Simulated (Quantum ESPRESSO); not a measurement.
# Angle-resolved view of monolayer H-MoS2, part 3 of 7

How far below the vacuum do the levels of monolayer H-MoS2 lie, and where along the normal do they sit?

From the literature, measured:
- Band energy, valence band maximum at K above that at Gamma: 0.16 eV (scanning tunnelling spectroscopy; monolayer grown on HOPG; 77 K; Difference of STS thresholds assigned to K and Gamma; monolayer on graphite). “Determination of band alignment in the single-layer MoS2/WSe2 heterojunction”, 2015, pmc:4518320.
- Spin–orbit splitting, valence band splitting at K: 144 meV (ARPES, EDC fit, hv=31 eV; MBE-grown epitaxial monolayer islands on graphene/Ir(111); 20 K; From a fit to the energy distribution curve at K; supported on graphene/Ir(111)). “Narrow photoluminescence peak of epitaxial MoS2 on graphene/Ir(111)”, 2018, arxiv:1809.01886.
- Band energy, energy difference between valence band at Gamma and VBM at K (VBM higher): 300 meV (nano-ARPES; CVD-grown monolayer transferred onto Au film, annealed in UHV; Gamma states hybridised with Au; band at Gamma hybridized with Au substrate and overlapping Au bulk states; about 100 meV mismatch with freestanding monolayer calculation). “Spectral functions of CVD grown MoS2 monolayers after chemical transfer onto Au surface”, 2020, arxiv:2008.02548.

Quantum ESPRESSO 7.5; DFT, PBEsol, plane waves, ultrasoft GBRV pseudopotentials, scalar-relativistic (the session's first sound run).

So far: The structure; Projected DOS and spectra; Relaxation.

## Step 4: Self-consistent run

The self-consistent run comes first.

Input file scf.in:

```
&control
  calculation = 'scf'
  prefix = 'pes'
  outdir = './tmp'
  pseudo_dir = './pp'
  tprnfor = .true.
/
&system
  ibrav = 0
  nat = 3
  ntyp = 2
  ecutwfc = 40.0
  ecutrho = 200.0
  occupations = 'smearing'
  nbnd = 21
  smearing = 'fd'
  degauss = 0.00147
/
&electrons
  conv_thr = 1.8e-08
  mixing_beta = 0.3
  electron_maxstep = 120
  mixing_mode = 'local-TF'
/
ATOMIC_SPECIES
S 32.0600 s_pbesol_v1.4.uspp.F.UPF
Mo 95.9500 mo_pbesol_v1.uspp.F.UPF
CELL_PARAMETERS angstrom
 3.168999940 0.000000000 0.000000000
 -1.584499970 2.744433170 0.000000000
 0.000000000 0.000000000 18.130295470
ATOMIC_POSITIONS crystal
S 0.666666670 0.333333330 0.585192230
Mo 0.333333330 0.666666670 0.500000000
S 0.666666670 0.333333330 0.414807770
K_POINTS automatic
12 12 1 0 0 0
```

Run with:

```console
$ OMP_NUM_THREADS=1 mpirun -n 4 pw.x -nk 4 -in scf.in > scf.out
```

Output:

```text
[banner, memory and clock lines left out]
Program PWSCF v.7.5 starts

          URL

     Message from routine setup:
     using ibrav=0 with symmetry is DISCOURAGED, use correct ibrav instead

     G-vector sticks info

     bravais-lattice index     =            0
     lattice parameter (alat)  =       5.9885  a.u.
     unit-cell volume          =    1064.0851 (a.u.)^3
     number of atoms/cell      =            3
     number of atomic types    =            2
     number of electrons       =        26.00
     number of Kohn-Sham states=           21
     kinetic-energy cutoff     =      40.0000  Ry
     charge density cutoff     =     200.0000  Ry
     scf convergence threshold =      1.8E-08
     mixing beta               =       0.3000
     number of iterations used =            8  local-TF  mixing
     Exchange-correlation= SLA  PW   PSX  PSC
                           (   1   4  10   8   0   0   0)

     celldm(1)=   5.988542  celldm(2)=   0.000000  celldm(3)=   0.000000
     celldm(4)=   0.000000  celldm(5)=   0.000000  celldm(6)=   0.000000

     crystal axes: (cart. coord. in units of alat)
               a(1) = (   1.000000   0.000000   0.000000 )
               a(2) = (  -0.500000   0.866025   0.000000 )
               a(3) = (   0.000000   0.000000   5.721141 )

     reciprocal axes: (cart. coord. in units 2 pi/alat)
               b(1) = (  1.000000  0.577351 -0.000000 )
               b(2) = (  0.000000  1.154701  0.000000 )
               b(3) = (  0.000000 -0.000000  0.174790 )

     PseudoPot. # 1 for S  read from file:
     ./pp/s_pbesol_v1.4.uspp.F.UPF
     Pseudo is Ultrasoft + core correction, Zval =  6.0
     Generated by new atomic code, or converted to UPF format
     Using radial grid of  907 points,  6 beta functions with:
                l(1) =   0
                l(2) =   0
                l(3) =   1
                l(4) =   1
                l(5) =   2
                l(6) =   2
     Q(r) pseudized with  8 coefficients,  rinner =    1.300   1.300   1.300
                                                       1.300   1.300

     PseudoPot. # 2 for Mo read from file:
     ./pp/mo_pbesol_v1.uspp.F.UPF
     Pseudo is Ultrasoft + core correction, Zval = 14.0
     Generated by new atomic code, or converted to UPF format
     Using radial grid of  889 points,  6 beta functions with:
                l(1) =   0
                l(2) =   0
                l(3) =   1
                l(4) =   1
                l(5) =   2
                l(6) =   2
     Q(r) pseudized with  6 coefficients,  rinner =    1.000   1.000   1.000
                                                       1.000   1.000

     atomic species   valence    mass     pseudopotential
     S                 6.00    32.06000     S ( 1.00)
     Mo               14.00    95.95000     Mo( 1.00)

     12 Sym. Ops. (no inversion) found

   Cartesian axes

     site n.     atom                  positions (alat units)
         1        S      tau(   1) = (   0.5000000   0.2886750   3.3479673  )
         2        Mo     tau(   2) = (  -0.0000000   0.5773500   2.8605705  )
         3        S      tau(   3) = (   0.5000000   0.2886750   2.3731737  )

     number of k points=    19  Fermi-Dirac smearing, width (Ry)=  0.0015
                       cart. coord. in units 2pi/alat
        k(    1) = (   0.0000000   0.0000000   0.0000000), wk =   0.0138889
        k(    2) = (   0.0000000   0.0962251   0.0000000), wk =   0.0833333
        k(    3) = (   0.0000000   0.1924502   0.0000000), wk =   0.0833333
        k(    4) = (   0.0000000   0.2886753   0.0000000), wk =   0.0833333
        k(    5) = (   0.0000000   0.3849004   0.0000000), wk =   0.0833333
        k(    6) = (   0.0000000   0.4811254   0.0000000), wk =   0.0833333
        k(    7) = (   0.0000000  -0.5773505   0.0000000), wk =   0.0416667
        k(    8) = (   0.0833333   0.1443376   0.0000000), wk =   0.0833333
        k(    9) = (   0.0833333   0.2405627   0.0000000), wk =   0.1666667
        k(   10) = (   0.0833333   0.3367878   0.0000000), wk =   0.1666667
        k(   11) = (   0.0833333   0.4330129   0.0000000), wk =   0.1666667
        k(   12) = (   0.0833333   0.5292380   0.0000000), wk =   0.1666667
        k(   13) = (   0.1666667   0.2886753   0.0000000), wk =   0.0833333
        k(   14) = (   0.1666667   0.3849004   0.0000000), wk =   0.1666667
        k(   15) = (   0.1666667   0.4811254   0.0000000), wk =   0.1666667
        k(   16) = (   0.1666667   0.5773505   0.0000000), wk =   0.0833333
        k(   17) = (   0.2500000   0.4330129   0.0000000), wk =   0.0833333
        k(   18) = (   0.2500000   0.5292380   0.0000000), wk =   0.1666667
        k(   19) = (   0.3333333   0.5773505   0.0000000), wk =   0.0277778

     Dense  grid:    50933 G-vectors     FFT dimensions: (  27,  27, 160)

     Smooth grid:    36161 G-vectors     FFT dimensions: (  25,  25, 144)

     Initial potential from superposition of free atoms

     starting charge      25.9990, renormalised to      26.0000

     negative rho (up, down):  2.451E-03 0.000E+00
     Starting wfcs are   21 randomized atomic wfcs

     per-process dynamical memory:    45.5 Mb

     Self-consistent Calculation

     iteration #  1     ecut=    40.00 Ry     beta= 0.30
     Davidson diagonalization with overlap
     ethr =  1.00E-02,  avg # of iterations =  7.2

     Threshold (ethr) on eigenvalues was too large:
     Diagonalizing with lowered threshold

     Davidson diagonalization with overlap
     ethr =  4.01E-04,  avg # of iterations =  4.2

     negative rho (up, down):  1.431E-03 0.000E+00

     total energy              =    -187.59612982 Ry
     estimated scf accuracy    <       0.12011500 Ry

     iteration #  2     ecut=    40.00 Ry     beta= 0.30
     Davidson diagonalization with overlap
     ethr =  4.62E-04,  avg # of iterations =  1.0

     negative rho (up, down):  2.393E-04 0.000E+00

     total energy              =    -187.55817369 Ry
     estimated scf accuracy    <       0.08587863 Ry

     iteration #  3     ecut=    40.00 Ry     beta= 0.30
     Davidson diagonalization with overlap
     ethr =  3.30E-04,  avg # of iterations =  2.7

     negative rho (up, down):  2.263E-04 0.000E+00

     total energy              =    -187.57374322 Ry
     estimated scf accuracy    <       0.00932803 Ry

     iteration #  4     ecut=    40.00 Ry     beta= 0.30
     Davidson diagonalization with overlap
     ethr =  3.59E-05,  avg # of iterations =  5.1

     negative rho (up, down):  1.718E-04 0.000E+00

     total energy              =    -187.57367971 Ry
[...]
estimated scf accuracy    <       0.00156282 Ry

     iteration #  7     ecut=    40.00 Ry     beta= 0.30
     Davidson diagonalization with overlap
     ethr =  6.01E-06,  avg # of iterations =  3.8

     negative rho (up, down):  1.830E-03 0.000E+00

     total energy              =    -187.57281372 Ry
     estimated scf accuracy    <       0.00086258 Ry

     iteration #  8     ecut=    40.00 Ry     beta= 0.30
     Davidson diagonalization with overlap
     ethr =  3.32E-06,  avg # of iterations =  7.3

     negative rho (up, down):  2.774E-03 0.000E+00

     total energy              =    -187.57292309 Ry
     estimated scf accuracy    <       0.00042003 Ry

     iteration #  9     ecut=    40.00 Ry     beta= 0.30
     Davidson diagonalization with overlap
     ethr =  1.62E-06,  avg # of iterations =  4.2

     negative rho (up, down):  3.225E-03 0.000E+00

     total energy              =    -187.57297700 Ry
     estimated scf accuracy    <       0.00018682 Ry

     iteration # 10     ecut=    40.00 Ry     beta= 0.30
     Davidson diagonalization with overlap
     ethr =  7.19E-07,  avg # of iterations =  4.4

     negative rho (up, down):  2.830E-03 0.000E+00

     total energy              =    -187.57301702 Ry
     estimated scf accuracy    <       0.00006805 Ry

     iteration # 11     ecut=    40.00 Ry     beta= 0.30
     Davidson diagonalization with overlap
     ethr =  2.62E-07,  avg # of iterations =  2.0

     negative rho (up, down):  2.645E-03 0.000E+00

     total energy              =    -187.57302419 Ry
     estimated scf accuracy    <       0.00001518 Ry

     iteration # 12     ecut=    40.00 Ry     beta= 0.30
     Davidson diagonalization with overlap
     ethr =  5.84E-08,  avg # of iterations =  2.0

     negative rho (up, down):  2.637E-03 0.000E+00

     total energy              =    -187.57302627 Ry
     estimated scf accuracy    <       0.00000049 Ry

     iteration # 13     ecut=    40.00 Ry     beta= 0.30
     Davidson diagonalization with overlap
     ethr =  1.87E-09,  avg # of iterations =  3.9

     negative rho (up, down):  2.632E-03 0.000E+00

     total energy              =    -187.57302654 Ry
     estimated scf accuracy    <       0.00000011 Ry

     iteration # 14     ecut=    40.00 Ry     beta= 0.30
     Davidson diagonalization with overlap
     ethr =  4.08E-10,  avg # of iterations =  2.8

     negative rho (up, down):  2.611E-03 0.000E+00

     total energy              =    -187.57302654 Ry
     estimated scf accuracy    <       0.00000018 Ry

     iteration # 15     ecut=    40.00 Ry     beta= 0.30
     Davidson diagonalization with overlap
     ethr =  4.08E-10,  avg # of iterations =  2.1

     negative rho (up, down):  2.610E-03 0.000E+00

     End of self-consistent calculation

          k = 0.0000 0.0000 0.0000 (  4449 PWs)   bands (ev):

   -61.2416 -35.4233 -35.1970 -35.1970 -14.6537 -13.2593  -6.2006  -3.1883
    -3.1883  -2.2250  -2.0369  -2.0369  -0.4427   2.3349   2.3349   2.6472
     2.6472   4.5863   4.9933   5.4772   5.9524

          k = 0.0000 0.0962 0.0000 (  4479 PWs)   bands (ev):

   -61.2389 -35.4180 -35.2244 -35.2032 -14.5477 -13.2178  -6.0825  -3.4185
    -3.0773  -2.7748  -2.2036  -1.6414  -0.4974   2.1944   2.3560   2.5234
     2.5240   4.7414   5.1305   5.7642   6.3035

          k = 0.0000 0.1925 0.0000 (  4521 PWs)   bands (ev):

   -61.2316 -35.4032 -35.2987 -35.2201 -14.2467 -13.0999  -5.7884  -3.9393
    -3.4455  -2.7669  -2.5958  -1.5240  -0.7448   1.9019   2.1372   2.2375
     2.9568   5.1581   5.5325   6.2190   7.3519

          k = 0.0000 0.2887 0.0000 (  4526 PWs)   bands (ev):

   -61.2215 -35.3987 -35.3830 -35.2431 -13.8014 -12.9269  -5.5919  -4.3579
    -4.1154  -3.0348  -2.3286  -1.7601  -1.2037   1.7627   1.9503   2.4744
     3.4066   5.8088   6.1674   6.7694   8.0278

          k = 0.0000 0.3849 0.0000 (  4514 PWs)   bands (ev):

   -61.2113 -35.4972 -35.3626 -35.2659 -13.3021 -12.7369  -5.8439  -4.7264
    -4.4266  -3.4038  -2.0591  -1.8848  -1.4754   1.7888   1.9234   2.9751
     3.7344   6.6023   6.9044   7.2798   7.5489

          k = 0.0000 0.4811 0.0000 (  4548 PWs)   bands (ev):

   -61.2039 -35.5683 -35.3477 -35.2826 -12.8868 -12.5844  -6.2087  -5.1698
    -4.5329  -3.6432  -2.2501  -1.5718  -1.3007   1.7764   2.1877   3.3314
     3.9131   6.1624   7.2450   7.4691   8.2230

          k = 0.0000-0.5774 0.0000 (  4552 PWs)   bands (ev):

   -61.2012 -35.5942 -35.3423 -35.2887 -12.7202 -12.5251  -6.3635  -5.3334
    -4.6172  -3.7256  -2.3113  -1.4640  -1.1250   1.8025   2.3368   3.4404
     3.9674   5.6443   7.3463   7.7984   8.5296

          k = 0.0833 0.1443 0.0000 (  4522 PWs)   bands (ev):

   -61.2339 -35.4079 -35.2739 -35.2162 -14.3441 -13.1380  -5.8725  -3.7873
    -3.2209  -2.8744  -2.5882  -1.4282  -0.6491   2.0063   2.0458   2.3039
     2.8770   5.0246   5.4008   6.1000   7.0643

          k = 0.0833 0.2406 0.0000 (  4529 PWs)   bands (ev):

[...]
3.3692   5.5613   5.9246   6.6027   7.8951

          k = 0.0833 0.3368 0.0000 (  4528 PWs)   bands (ev):

[...]
3.7526   6.3177   6.6484   7.2220   8.0426

          k = 0.0833 0.4330 0.0000 (  4549 PWs)   bands (ev):

[...]
3.8968   6.7508   7.3591   7.3609   7.9960

          k = 0.0833 0.5292 0.0000 (  4559 PWs)   bands (ev):

[...]
3.7860   5.9091   7.7676   7.9867   8.5486

          k = 0.1667 0.2887 0.0000 (  4540 PWs)   bands (ev):

[...]
3.8199   6.2144   6.5530   7.1945   8.5278

          k = 0.1667 0.3849 0.0000 (  4538 PWs)   bands (ev):

[...]
4.0558   7.0053   7.3444   7.6697   8.0248

          k = 0.1667 0.4811 0.0000 (  4574 PWs)   bands (ev):

[...]
4.0630   6.5431   8.0958   8.1255   8.7728

          k = 0.1667 0.5774 0.0000 (  4582 PWs)   bands (ev):

   -61.1989 -35.5620 -35.3510 -35.3376 -12.5957 -12.4490  -5.9636  -5.6645
    -4.4960  -3.6554  -2.8646  -2.3222  -0.8233   1.6837   2.6361   3.0994
     4.0084   6.0624   8.6471   8.6768   8.9421

          k = 0.2500 0.4330 0.0000 (  4560 PWs)   bands (ev):

   -61.2012 -35.5214 -35.3644 -35.3423 -12.7482 -12.4997  -5.7062  -5.5119
    -4.1118  -3.7431  -3.4567  -2.0663  -1.0329   1.7452   2.3960   2.6775
     4.2431   7.0663   7.8464   8.1389   8.5074

          k = 0.2500 0.5292 0.0000 (  4592 PWs)   bands (ev):

   -61.1975 -35.5265 -35.4038 -35.3349 -12.5239 -12.4023  -5.8637  -5.5628
    -4.3612  -3.7334  -3.5385  -2.4020  -0.7140   1.4452   2.7367   2.8996
     4.3646   6.5454   7.7127   8.7922   9.3926

          k = 0.3333 0.5774 0.0000 (  4590 PWs)   bands (ev):

   -61.1962 -35.4975 -35.4495 -35.3321 -12.4430 -12.3610  -6.0170  -5.1506
    -4.6445  -4.0641  -3.3736  -2.5903  -0.5130   1.1802   2.6405   3.1778
     4.5258   6.7328   7.1240   9.0893   9.9867

     the Fermi energy is     0.1140 ev

!    total energy              =    -187.57302658 Ry
     estimated scf accuracy    <          1.2E-09 Ry
     smearing contrib. (-TS)   =      -0.00000000 Ry
     internal energy E=F+TS    =    -187.57302658 Ry

     The total energy is F=E-TS. E is the sum of the following terms:
     one-electron contribution =    -976.46391613 Ry
     hartree contribution      =     489.06831003 Ry
     xc contribution           =     -35.99853216 Ry
     ewald contribution        =     335.82111168 Ry

     convergence has been achieved in  15 iterations

     negative rho (up, down):  2.610E-03 0.000E+00

     Forces acting on atoms (cartesian axes, Ry/au):

     atom    1 type  1   force =     0.00000000   -0.00000000    0.00231290
     atom    2 type  2   force =    -0.00000000    0.00000000    0.00000000
     atom    3 type  1   force =    -0.00000000   -0.00000000   -0.00231290

     Total force =     0.003271     Total SCF correction =     0.000043

     XML data file, charge density, pseudopotentials, collected wavefunctions

                                        0.00s GPU  (     371 calls)
```

The job ended after 11 s (4 MPI ranks of AMD EPYC 9R45, shared host).

This step gave:

```yaml
free_energy: -2552.0610 eV
fermi_energy: 0.1140 eV
```

## Step 5: Planar potential and vacuum level

pp.x writes the bare plus Hartree potential and average.x takes its planar mean, whose flat part in the vacuum is the vacuum level.

Input file pp.in:

```
&inputpp
  prefix = 'pes'
  outdir = './tmp'
  filplot = 'v.dat'
  plot_num = 11
/
```

Input file average.in:

```
1
v.dat
1.0
400
3
3.779
```

Run with:

```console
$ OMP_NUM_THREADS=1 pp.x -in pp.in > pp.out
$ OMP_NUM_THREADS=1 average.x < average.in > average.out
```

Output:

```text
[banner, memory and clock lines left out]
Program POST-PROC v.7.5 starts

          URL

     ./tmp/pes.save/

     IMPORTANT: XC functional enforced from input :
     Exchange-correlation= PBESOL
                           (   1   4  10   8   0   0   0)
     Any further DFT definition will be discarded
     Please, verify this is what you really want

     G-vector sticks info

     negative rho (up, down):  2.610E-03 0.000E+00

     Calling punch_plot, plot_num =  11
     Writing data to file  v.dat
     Message from routine chdens:
     namelist plot not found or invalid, exiting
```

The job ended after 2.7 s (1 MPI rank).

This step gave:

- ionisation potential, upper face: 5.955 eV
- upper vacuum level less the lowest empty level (Kohn–Sham affinity): 4.332 eV
- ionisation potential, lower face: 5.955 eV

From the valence-band maximum. Planar mean, electrostatic potential against z:

z (Å), planar mean, electrostatic potential (eV) and a bar from the least value:
```
      0.0        6.0 ##############################
      0.5        6.0 ##############################
      1.0        6.0 ##############################
      1.5        6.0 ##############################
      2.0        6.0 ##############################
      2.5        6.0 ##############################
      3.0        6.0 ##############################
      3.5        6.0 ##############################
      4.0        6.0 ##############################
      4.5        6.0 ##############################
      5.0        5.9 ##############################
      5.5        5.9 ##############################
      6.0        5.5 ##############################
      6.5        3.9 ############################
      7.0       -3.6 #####################
      7.5      -13.5 ############
      8.0       -7.8 #################
      8.5      -11.3 ##############
      9.0      -26.8 
      9.5      -16.0 ##########
     10.0       -6.2 ###################
     10.5      -13.3 ############
     11.0       -7.1 ##################
     11.5        2.8 ###########################
     12.0        5.3 #############################
     12.5        5.8 ##############################
     13.0        5.9 ##############################
     13.5        5.9 ##############################
     14.0        6.0 ##############################
     14.5        6.0 ##############################
     15.0        6.0 ##############################
     15.5        6.0 ##############################
     16.0        6.0 ##############################
     16.5        6.0 ##############################
     17.0        6.0 ##############################
     17.5        6.0 ##############################
     18.0        6.0 ##############################
```

[end of part 3 of 7]

[Logs are printed without paths, hosts, clocks, repeated set-up lines and the standing remarks that a program may print on its own settings, such as how far it seeks lower states.]

[Hosts, paths, dates, database ids (printed as entryN), source tags and the programs' standing remarks are cut or masked in the printed files.]

[Maps of the electrostatic potential energy from the unnamed code leave out the sawtooth potential of an applied field or a dipole correction, so their vacuum need not be flat; work functions include it.]
